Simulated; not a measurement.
# Cost against accuracy in the optics of VSe2 (model structure)

Aim: to see which settings the spectrum of VSe2 (model structure) depends on, and what each costs. The structure is a model built here, which may or may not match a known phase.

Program: an electronic-structure code. Level of theory: DFT, PBE, plane-wave PAW, default files, scalar-relativistic, independent-particle optical response without local fields. Results are calculated unless marked as measured.

## Step 1: Set-up

The cell holds 3 atoms: 2 Se and 1 V. Its edges and angles: a = 3.342 Å, b = 3.342 Å, c = 30.212 Å, α = 90.0°, β = 90.0°, γ = 60.0°. All Ta replaced by V in a single layer of TaSe2. Vacuum lies along c. The height across the vacuum is the one that the program set for its solve, not the one typed.

## Step 2: Relaxation

The structure was built or cut out here, so it is relaxed before any spectrum is computed.

This step: DFT, PBE, plane-wave PAW, default files, scalar-relativistic, relaxation.

Input file input.yaml:

```yaml
crystal:
  lattice:
    - [3.3422504, 0.0, 0.0]
    - [1.6711252, 2.89447376, 0.0]
    - [0.0, 0.0, 19.3302756]
  atoms:
    - { symbol: Se, position: [0.0, 0.0, 0.58292689] }
    - { symbol: Se, position: [0.0, 0.0, 0.41707311] }
    - { symbol: V, position: [0.33333333, 0.33333333, 0.49992593], spin: 2.0 }
  periodic: [true, true, false]
magnetization:
  spin_polarized: true
kpoints:
  mp_grid: { grid: [9, 9, 1] }
scf:
  occupations: { method: fermi_dirac, width: 0.05 }
hamiltonian:
  xc: pbe
  pseudopotentials: { kind: paw }
output:
  forces: true
  stress: true
relax:
  f_tol: 0.02
  max_steps: 50
  cell: {}
```

Run with:

```sh
$ dft run input.yaml --threads 4 --pin off --max-ram 8192MiB --backend cpu --events-out ev --progress --plain --runs-dir out
```

Numbers of over 12 decimals in the logs are rounded to 6 here.

The program printed:

```text
[...]
cell:  # Å, volume = 291.9761 Å³
    - [3.340555, 0, 0]
    - [1.670277, 2.893005, 0]
    - [0, 0, 30.211999]
  atoms:
    - { symbol: Se, position: [5.956044852174824e-18, 2.5699607242985253e-17, 0.372786] }
    - { symbol: Se, position: [6.348369399663451e-18, 2.5699607242985253e-17, 0.267008] }
    - { symbol: V, position: [0.333333, 0.333333, 0.319890] }
[key lines of the parts left out:]
SCF converged after 8 iterations
Magnetization: 0.9875 μB (22.9937 up, 22.0063 down)
Free energy (F): -13852.705118 eV
Fermi energy:    -5.446096 eV
P = ½ c Tr σ = -0.0320 N/m
```

It took 14 s on 4 threads of Intel Xeon Platinum 8559C (Emerald Rapids), shared host; peak memory 0.75 GiB; 48 s of CPU time.

With the open boundary the program solves in a cell lengthened to 30.2 Å along the normal; volumes below are of that cell.

Relaxation path:

```csv
step,energy less that of the first step (eV),largest force component (eV/Å),volume (Å³)
1,0.0000,0.0885,292.27
2,-0.0002,0.0571,292.45
3,-0.0005,0.0033,291.98
4*,-0.0005,0.0033,291.98
```

Relaxation steps marked * repeat the geometry before them on a plane-wave basis chosen anew for their cell, so energy and pressure can jump there.

Forces are held to the 6 operations that the run works with; a distortion that breaks them can't arise in this run.

```csv
cell as run,before,after,change
a (Å),3.342,3.341,-0.1 %
b (Å),3.342,3.341,-0.1 %
```

Final coordinates:

```
Se V
1.0
     3.34055    0.00000    0.00000
     1.67028    2.89301    0.00000
     0.00000    0.00000   30.21200
Se V
2 1
Cartesian
  0.0000 0.0000 11.2626
  0.0000 0.0000 8.0668
  1.6703 0.9643 9.6645
```

## Step 3: Spectrum

With the density converged, the vertical transitions are summed over the zone.

This step: DFT, PBE, plane-wave PAW, default files, scalar-relativistic, independent-particle optical response without local fields.

input.yaml, the sections that differ from step 2:

```yaml
crystal:
  lattice:
    - [3.3405549543, 0.0, 0.0]
    - [1.6702774772, 2.8930054532, 0.0]
    - [0.0, 0.0, 18.2]
  atoms:
    - { symbol: Se, position: [0.0, 0.0, 0.587795905] }
    - { symbol: Se, position: [0.0, 0.0, 0.412204095] }
    - { symbol: V, position: [0.3333333333, 0.3333333333, 0.4999887947], spin: 2.0 }
scf:
  occupations: { method: gaussian, width: 0.02 }
output:
  optics:
    e_range: [0, 20]
    de: 0.05
    sigma: 0.1
    nscf_kmesh: { grid: [18, 18, 1] }
    bands: { spectra_wanted_up_to: 20 }
# magnetization, kpoints, hamiltonian: as in step 2
# relax: removed
```

The program printed:

```text
[...]
Crystal: 3 atoms, lattice volume = 175.889 Å³
Basis set: ecut = 420 eV, 3493 PW (Γ)
Bands: 29, of which v1, the nominal top of the filled ones, is band 23 counted from 1 (22 counted from 0)
[...]
k-points: 12 of 81 (time reversal used)
[...]
SCF 1 converged in 16 iterations: F = -13852.704607 eV  dr2 = 7.05e-13
[...]
SCF converged after 16 iterations
Magnetization: 1.0000 μB (23.0000 up, 22.0000 down)
[...]
Free energy (F): -13852.704607 eV
[...]
Fermi energy:    0.001129 eV
[...]
(head of the table of spectra)
# eps_inf(xx yy zz) = 8.565039 8.565039 4.110692
# eps_inf_bands = all
# eps_inf_summed_bands(xx yy zz) = 8.548486 8.548486 4.094485
# eps_inf_completed(xx yy zz) = 8.565039 8.565039 4.110692
# k_sum = mesh_cells
# eps2_relative_error = 0.0012
# eps_inf_relative_error = 0.0038
# f_sum_n_eff(xx yy zz) = 19.992862 19.992862 20.008730 of n_electrons = 45.000000
# f_sum_n_eff_momentum_only(xx yy zz) = 16.830339 16.830339 16.779010
# n_bands = 82
# n_bands_set_by = photon_energy
# valid_up_to_ev = 26.227076
# evaluated_top_ev = 94.850000
# all_electron_strengths = true
# band_completion = completed
# lanczos_steps = 6
# wanted_up_to_ev = 20.000000
# change_inside_cells = 0.0008 (estimated)
```

It took 41 s on 4 threads; peak memory 1.6 GiB; 2.7 min of CPU time.

This step gave:

| Property | Result |
| --- | --- |
| magnetization | 1 μB |
| absolute magnetization | 1.316 μB |
| site moments | -0.05580, -0.05580, 0.9270 μB |
| static polarisability along x | 10.96 Å |
| onset (0.5 % absorbance, or the direct gap if higher) | 0.6765 eV |
| strongest absorbance peak | 3.129 eV |
| peak absorbance | 19.72 % |
| least direct gap on the mesh | 0.6765 eV |
| bands summed | 82 |
| spectra valid up to | 26.23 eV |
| program's estimate of the k-sum error in Im epsilon | 0.12 % |
| electrons in the f-sum | 19.99 |

The absorbance of the free sheet, E ∥ x or y has structure finer than the step of the table below, so its rows give means over 0.5 eV, whole bins alone (the curve runs from 0 to 20 eV). Peaks (eV: height): 1.85: 9.30, 3.15: 19.6, 4.95: 14.9, 9.05: 17.9, 11.95: 13.3.

Table of absorbance of the free sheet, E ∥ x or y by photon energy; means over each step:

```csv
photon energy (eV),"absorbance of the free sheet, E ∥ x or y (%)"
0.5,0.337
1.0,5.45
1.5,6.01
2.0,7.22
2.5,8.86
3.0,17.5
3.5,17.3
4.0,14.6
4.5,12.7
5.0,12.4
5.5,6.82
6.0,3.66
6.5,2.87
7.0,2.71
7.5,3.77
8.0,7.14
8.5,11.5
9.0,16.8
9.5,14.4
10.0,13.7
10.5,13.8
11.0,9.19
11.5,9.37
12.0,11.9
12.5,7.58
13.0,7.82
13.5,7.03
14.0,7.17
14.5,5.98
15.0,5.78
15.5,5.47
16.0,4.67
16.5,3.68
17.0,2.86
17.5,2.57
18.0,2.63
18.5,2.19
19.0,1.97
19.5,2.10
```

## Step 4: Spin-orbit coupling

Does spin-orbit coupling matter here? It needs spinor wave functions, so it costs several times more.

This step: DFT, PBE, plane-wave PAW, default files, with spin-orbit coupling, independent-particle optical response without local fields.

input.yaml, the sections that differ from step 3:

```yaml
crystal:
  lattice:
    - [3.3405549543, 0.0, 0.0]
    - [1.6702774772, 2.8930054532, 0.0]
    - [0.0, 0.0, 18.2]
  atoms:
    - { symbol: Se, position: [0.0, 0.0, 0.587795905] }
    - { symbol: Se, position: [0.0, 0.0, 0.412204095] }
    - { symbol: V, position: [0.3333333333, 0.3333333333, 0.4999887947], spin: 2.0, spin_axis: [0.0, 0.0, 1.0] }
magnetization:
  noncollinear: true
  spin_orbit: true
hamiltonian:
  xc: pbe
  pseudopotentials: { kind: paw_fr }
# kpoints, scf, output: as in step 3
```

The program printed:

```text
[...]
Warning: scf.convergence.dr2_threshold = 1e-7 eV is looser than 1e-11 eV, the default for `output.optics` on PAW and all-electron files: empty levels that such a close leaves unsettled move lines of the spectra; set scf.convergence.dr2_threshold to the tightest value that every SCF of the run reaches
[...]
Crystal: 3 atoms, lattice volume = 175.889 Å³
Basis set: ecut = 420 eV, 3493 PW (Γ)
Bands: 54, of which v1, the nominal top of the filled ones, is band 45 counted from 1 (44 counted from 0)
[...]
k-points: 19 of 81 (time reversal used)
[...]
SCF 1 converged in 16 iterations: F = -13853.130085 eV  dr2 = 7.76e-11
[...]
SCF converged after 16 iterations
[...]
Magnetization: |M| = 0.9999 μB,  M = (-0.0000, -0.0000, +0.9999) μB
[...]
Free energy (F): -13853.130085 eV
[...]
Fermi energy:    0.025824 eV
[...]
(head of the table of spectra)
# eps_inf(xx yy zz) = 8.622310 8.622310 4.110383
# eps_inf_bands = all
# eps_inf_summed_bands(xx yy zz) = 8.605550 8.605550 4.094028
# eps_inf_completed(xx yy zz) = 8.622310 8.622310 4.110383
# k_sum = mesh_cells
# eps2_relative_error = 0.0012
# eps_inf_relative_error = 0.0038
# f_sum_n_eff(xx yy zz) = 19.950452 19.950452 19.971289 of n_electrons = 45.000000
# f_sum_n_eff_momentum_only(xx yy zz) = 16.806811 16.806811 16.761180
# n_bands = 162
# n_bands_set_by = photon_energy
# valid_up_to_ev = 25.553688
# evaluated_top_ev = 94.600000
# all_electron_strengths = true
# band_completion = completed
# lanczos_steps = 6
# wanted_up_to_ev = 20.000000
# change_inside_cells = 0.0008 (estimated)
```

The job ended after 6.1 min (4 threads; peak memory 3.9 GiB).

This step gave:

- magnetization: 0.9999 μB
- absolute magnetization: 1.315 μB
- static polarisability along x: 11.04 Å
- onset (0.5 % absorbance, or the direct gap if higher): 0.6272 eV
- strongest absorbance peak: 3.010 eV
- peak absorbance: 18.54 %
- least direct gap on the mesh: 0.6272 eV
- bands summed: 162
- spectra valid up to: 25.55 eV
- electrons in the f-sum: 19.95

The absorbance of the free sheet has structure finer than the step of the table below, so its rows give means over 0.5 eV, whole bins alone (the curve runs from 0 to 20 eV). Peaks (eV: height): base run 1.85: 9.30, 3.15: 19.6, 4.95: 14.9, 9.05: 17.9, 11.95: 13.3; spin-orbit coupling 0.95: 7.10, 1.85: 9.52, 3.00: 18.5, 3.70: 18.2, 9.05: 17.6, 11.95: 13.0.

The runs together. The absorbance of the free sheet by photon energy; means over each step:

```csv
photon energy (eV),base run (%),spin-orbit coupling (%)
0.5,0.337,0.371
1.0,5.45,5.45
1.5,6.01,5.98
2.0,7.22,7.37
2.5,8.86,9.15
3.0,17.5,17.1
3.5,17.3,17.3
4.0,14.6,14.6
4.5,12.7,12.7
5.0,12.4,12.3
5.5,6.82,6.87
6.0,3.66,3.72
6.5,2.87,2.93
7.0,2.71,2.72
7.5,3.77,3.95
8.0,7.14,6.98
8.5,11.5,11.5
9.0,16.8,16.6
9.5,14.4,14.5
10.0,13.7,13.7
10.5,13.8,13.7
11.0,9.19,9.29
11.5,9.37,9.34
12.0,11.9,11.8
12.5,7.58,7.67
13.0,7.82,7.82
13.5,7.03,7.10
14.0,7.17,7.15
14.5,5.98,5.99
15.0,5.78,5.80
15.5,5.47,5.45
16.0,4.67,4.67
16.5,3.68,3.70
17.0,2.86,2.90
17.5,2.57,2.54
18.0,2.63,2.66
18.5,2.19,2.19
19.0,1.97,1.99
19.5,2.10,2.10
```

The static polarisability stays at 11.0 Å, the least direct gap goes from 0.677 to 0.627 eV, the onset goes from 0.677 to 0.627 eV and the strongest peak goes from 3.13 to 3.01 eV, at 8.9 times the base run's time.

## Step 5: Sum at the mesh points, 16×16×1

Without k·p interpolation the sum runs over the mesh points alone, as most programs do it; it is cheaper and noisier.

This step: DFT, PBE, plane-wave PAW, default files, scalar-relativistic, independent-particle optical response without local fields.

Input file input.yaml:

```yaml
crystal:
  lattice:
    - [3.3405549543, 0.0, 0.0]
    - [1.6702774772, 2.8930054532, 0.0]
    - [0.0, 0.0, 18.2]
  atoms:
    - { symbol: Se, position: [0.0, 0.0, 0.587795905] }
    - { symbol: Se, position: [0.0, 0.0, 0.412204095] }
    - { symbol: V, position: [0.3333333333, 0.3333333333, 0.4999887947], spin: 2.0 }
magnetization:
  spin_polarized: true
kpoints:
  mp_grid: { grid: [9, 9, 1] }
scf:
  occupations: { method: gaussian, width: 0.02 }
hamiltonian:
  xc: pbe
  pseudopotentials: { kind: paw }
output:
  optics:
    e_range: [0, 20]
    de: 0.05
    sigma: 0.1
    nscf_kmesh: { grid: [16, 16, 1] }
    kdotp_interpolation: "off"
    bands: { spectra_wanted_up_to: 20 }
```

The program printed:

```text
[...]
Crystal: 3 atoms, lattice volume = 175.889 Å³
Basis set: ecut = 420 eV, 3493 PW (Γ)
Bands: 29, of which v1, the nominal top of the filled ones, is band 23 counted from 1 (22 counted from 0)
[...]
k-points: 12 of 81 (time reversal used)
[...]
SCF 1 converged in 16 iterations: F = -13852.704607 eV  dr2 = 7.05e-13
[...]
SCF converged after 16 iterations
Magnetization: 1.0000 μB (23.0000 up, 22.0000 down)
[...]
Free energy (F): -13852.704607 eV
[...]
Fermi energy:    0.001129 eV
[...]
(head of the table of spectra)
# eps_inf(xx yy zz) = 8.666669 8.666669 4.110926
# eps_inf_bands = all
# eps_inf_summed_bands(xx yy zz) = 8.650119 8.650119 4.094750
# eps_inf_completed(xx yy zz) = 8.666669 8.666669 4.110926
# k_sum = mesh_points (output.optics.kdotp_interpolation: off)
# eps_inf_relative_error = 0.0182
# f_sum_n_eff(xx yy zz) = 19.989118 19.989118 20.005645 of n_electrons = 45.000000
# f_sum_n_eff_momentum_only(xx yy zz) = 16.838645 16.838645 16.781077
# n_bands = 82
# n_bands_set_by = photon_energy
# valid_up_to_ev = 26.404420
# evaluated_top_ev = 94.550000
# all_electron_strengths = true
# band_completion = completed
# lanczos_steps = 6
# wanted_up_to_ev = 20.000000
```

Run time: 19 s. Hardware: 4 threads; peak memory 1.1 GiB; 72 s of CPU time.

Numbers from this step:

| Property | Result |
| --- | --- |
| magnetization | 1 μB |
| absolute magnetization | 1.316 μB |
| static polarisability along x | 11.10 Å |
| least direct gap on the mesh | 0.7358 eV |
| bands summed | 82 |
| spectra valid up to | 26.40 eV |
| electrons in the f-sum | 19.99 |

The sum runs over mesh points 0.14 Å⁻¹ apart with no interpolation, so peaks are partly noise of the mesh and static values carry its error.

The absorbance of the free sheet has structure finer than the step of the table below, so its rows give means over 0.5 eV, whole bins alone (the curve runs from 0 to 20 eV). Peaks (eV: height): base run 1.85: 9.30, 3.15: 19.6, 4.95: 14.9, 9.05: 17.9, 11.95: 13.3; sum at the mesh points, 16×16×1 3.05: 20.7, 3.45: 18.8, 4.90: 14.7, 9.15: 18.3, 9.95: 16.1, 10.90: 14.3, 12.25: 13.3.

The runs together. The absorbance of the free sheet by photon energy; means over each step:

```csv
photon energy (eV),base run (%),"sum at the mesh points, 16×16×1 (%)"
0.5,0.337,0.374
1.0,5.45,5.04
1.5,6.01,6.47
2.0,7.22,7.17
2.5,8.86,8.72
3.0,17.5,17.7
3.5,17.3,17.3
4.0,14.6,14.8
4.5,12.7,12.5
5.0,12.4,12.4
5.5,6.82,6.96
6.0,3.66,3.61
6.5,2.87,2.90
7.0,2.71,2.69
7.5,3.77,3.79
8.0,7.14,6.42
8.5,11.5,12.5
9.0,16.8,16.4
9.5,14.4,14.0
10.0,13.7,14.4
10.5,13.8,12.4
11.0,9.19,11.2
11.5,9.37,8.25
12.0,11.9,11.7
12.5,7.58,8.41
13.0,7.82,7.26
13.5,7.03,6.53
14.0,7.17,7.84
14.5,5.98,6.09
15.0,5.78,5.23
15.5,5.47,5.62
16.0,4.67,4.63
16.5,3.68,3.93
17.0,2.86,2.64
17.5,2.57,2.43
18.0,2.63,2.80
18.5,2.19,2.27
19.0,1.97,1.88
19.5,2.10,2.08
```

The static polarisability goes from 11.0 to 11.1 Å and the least direct gap goes from 0.677 to 0.736 eV, in 46 % of the base run's time.

## Step 6: Another setting tried

In this try the input is made faulty on purpose, to show what that does.

Changes to input.yaml since step 5:

```diff
@@ -15,2 +15,3 @@
   occupations: { method: gaussian, width: 0.02 }
+  max_iter: 60
 hamiltonian:
@@ -23,4 +24,5 @@
     sigma: 0.1
-    nscf_kmesh: { grid: [16, 16, 1] }
-    kdotp_interpolation: "off"
+    nscf_kmesh: { grid: [18, 18, 1] }
     bands: { spectra_wanted_up_to: 20 }
+basis:
+  ecutwfc: 90
```

The program printed:

```text
Warning: the atoms were moved onto the symmetric positions of the space group found under crystal.symmetry.tolerance 1.0e-5 (fractional; no operation is sought that the atoms, as they stand in a round, miss by more than twice it, and no atom is moved by as much as it), and the run uses the moved positions. Before a round's move an operation carried an atom to 2.72e-4 Å from where it should land, the largest such dist [...]
Warning: basis.ecutwfc = 90 eV is below the records' recommended 420 eV, and the density's cutoff is lower with it unless basis.ecutrho_ratio is high enough to keep the records' density cutoff: compare with a run at a higher cutoff
Warning: basis.ecutrho_ratio 4 (ecutrho = 360 eV, dense FFT grid 12×12×60): the grid does not resolve the core-correction charge of V (measure 0.74 e/Å^2.5), Se (0.38); warned from 0.08. The energy and each atom's force then go with where the atoms sit on the grid: [figures from the program's tests cut] If this deck is also warned that a cutoff or its ratio is below what is recommended, mend that before anything belo [...]
[...]
Crystal: 3 atoms, lattice volume = 175.889 Å³
Basis set: ecut = 90 eV, 359 PW (Γ)
Bands: 29, of which v1, the nominal top of the filled ones, is band 23 counted from 1 (22 counted from 0)
Symmetry: 12 space group operations
[...]
k-points: 12 of 81 (time reversal used)
[...]
Starting moments: Σ|m| = 2 μB on 1 of 3 sites
[...]
SCF iter   1: F=—  HF=-13525.057331 eV  |F-HF|=—  |Δ(HF+E_count)|=         —  Δρ=2.17e-1 (↑2.17e-1 ↓1.63e-1)  dr2=1.63e2  dr2_m=2.48e0  M=0.481 μB ∫|m|=0.548 μB  β_m=0.30  ethr=3.10e-3  ⟨swp⟩=8.2  Hψ=3543  notcnv=0
[...]
SCF iter  13: F=-13346.963829 eV  HF=-13346.963829 eV  |F-HF|=1.82e-11  |Δ(HF+E_count)|=  1.64e-11  Δρ=3.17e-9 (↑3.17e-9 ↓2.52e-9)  dr2=2.09e-13  dr2_m=3.74e-16  M=0.654 μB ∫|m|=0.736 μB  ethr=1.00e-12  ⟨swp⟩=15.8  Hψ=3453  notcnv=0
SCF 1 converged in 13 iterations: F = -13346.963829 eV  dr2 = 2.09e-13
[...]
NSCF: frozen V_eff on 37 k-points
WARN: output.optics: on 6 of the rows wanted, those up to 20.000 eV, the energy-loss function is not bounded in the bands left out, and is left empty along some axis. In full: what the bands over the 65 summed would add to eps1, eps2 and the energy-loss function is held between a lower and an upper bound (3 Lanczos steps). eps1, eps2 and their loss function (loss_summed_bands) are given on every row as the summed ban [...]
SCF converged after 13 iterations
Magnetization: 0.6543 μB (22.8272 up, 22.1728 down)
Absolute magnetization: 0.7357 μB (∫|ρ↑−ρ↓|, with the PAW one-centre terms)
[...]
Per-site moments (μB) at R_I (Å): [(-0.00546173, 1.033146), (-0.00546173, 1.033146), (0.377255, 1.033146)]
Free energy (F): -13346.963829 eV
[...]
Internal energy: -13346.963239 eV  (E = F + TS)
E sigma→0 (E₀):  -13346.963534 eV
Entropy (-TS):   -0.000590 eV (-0.197 meV/atom)
Fermi energy:    -6.416068 eV
[...]
--- Band table (eV; the first three rows and the last of 24) ---
  k-point 0 ↑: bands = [... 19 lower, -7.6105, -7.3452, -7.3452, -6.5900, -4.7537, -4.7537, -2.8910, -2.8910, ... 2 higher]
  k-point 1 ↑: bands = [... 19 lower, -8.2278, -7.5601, -7.2907, -6.7919, -4.9286, -4.8759, -3.1796, -2.3243, ... 2 higher]
  k-point 2 ↑: bands = [... 19 lower, -8.4789, -8.0306, -7.5275, -7.1884, -4.9309, -4.3840, -3.5712, -2.6075, ... 2 higher]
  k-point 11 ↓: bands = [... 19 lower, -9.7411, -8.7144, -8.2740, -5.3149, -5.1061, -3.2796, -3.0316, -1.9089, ... 2 higher]
```

Elapsed: 33 s, on 4 threads; peak memory 1 GiB; 2.1 min of CPU time.

The run finished. A setting was moved off its sound value on purpose, so it serves as a test and not as the result.

The fault put into the input: a cutoff far too low (basis = {"ecutwfc": 90}).

The cure is to go back to the base run's input.

The strongest peak, at 3.13 eV before, now lies at 5.81 eV, at about the same cost.

The runs together. The absorbance of the free sheet by photon energy; read off at these points:

```csv
photon energy (eV),sound run (%),this run (%)
0.0,0,-
1.0,7.01,0.256
2.0,6.70,6.41
3.0,17.6,1.18
3.2,18.7,2.38
4.0,13.6,9.05
4.3,14.2,6.92
5.0,13.7,12.1
5.8,4.30,15.6
6.0,3.50,11.6
7.0,2.62,9.55
8.0,8.06,5.01
9.0,17.8,3.19
10.0,13.9,2.60
10.6,14.5,2.41
11.0,8.67,4.40
12.0,13.0,3.37
13.0,8.34,10.7
13.8,7.86,13.1
14.0,7.49,9.66
15.0,5.80,6.76
16.0,4.51,9.99
17.0,2.78,7.26
18.0,2.80,5.58
19.0,1.98,3.31
20.0,1.51,5.37
```

(Continued in part 2 of 2.)

[Logs are printed without paths, hosts, clocks, repeated set-up lines and the standing remarks that a program may print on its own settings, such as how far it seeks lower states.]

[Hosts, paths, dates, database ids (printed as entryN), source tags and the programs' standing remarks are cut or masked in the printed files.]
